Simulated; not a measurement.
The crystal is ZnIn2S4 (Fd-3m).

```
Zn In S
1.0
     0.00000    5.29500    5.29500
     5.29500    0.00000    5.29500
     5.29500    5.29500    0.00000
Zn In S
2 4 8
Cartesian
  5.2950 5.2950 5.2950
  7.9425 7.9425 7.9425
  1.3237 1.3237 1.3237
  1.3237 3.9713 3.9713
  3.9713 3.9713 1.3237
  3.9713 1.3237 3.9713
  3.9293 3.9293 3.9293
  9.3082 6.5768 6.5768
  6.6607 6.6607 3.9293
  6.5768 9.3082 6.5768
  3.9293 6.6607 6.6607
  9.3082 9.3082 9.3082
  6.6607 3.9293 6.6607
  6.5768 6.5768 9.3082
```

Geometry: measured cell, ions relaxed with LDA. The runs that relaxed it are not among those shown.

Gaps computed with an electronic-structure code without a self-energy: LDA 1.11 eV.

What gap should G0W0 on LDA give (4×4×4 mesh, 2991 empty bands, screening to 270 eV, hard PAW files)?

About 2.19 eV: on its mesh the run moves the gap from 1.11 eV by +1.08 eV. Bands and cutoff are finite, so the gap is not at the basis limit. The miss can reach some tenths of an eV and take either sign; the mesh is an error of its own. The many-body steps are scalar-relativistic: spin-orbit coupling is not in them.

Measured cost of the runs behind these results (LDA, ZnIn2S4, 14 atoms, k-mesh 4×4×4), all on 1 × NVIDIA GB200 (shared by up to 2 runs) with 16 threads of Arm Neoverse V2, shared host:

| run | cutoff | empty bands | screening cutoff | frequencies | wall time |
| --- | --- | --- | --- | --- | --- |
| SCF and bands | 420 eV | – | – | – | 2 s |
| G0W0 | 710 eV | 2991 | 270 eV | contour deformation | 6.4 min |

[Paths, hosts, dates, memory and timing lines, banners, echoed tables and standing remarks are left out of the program output.]

[Logs are printed without paths, hosts, clocks, repeated set-up lines and the standing remarks that a program may print on its own settings, such as how far it seeks lower states.]

[Runs of the session that timed out or met a known fault of the program may be left out.]

[Cells called generated may have been cut or substituted from an entry of the Crystallography Open Database or the Materials Project.]

[Hosts, paths, dates, database ids (printed as entryN), source tags and the programs' standing remarks are cut or masked in the printed files.]
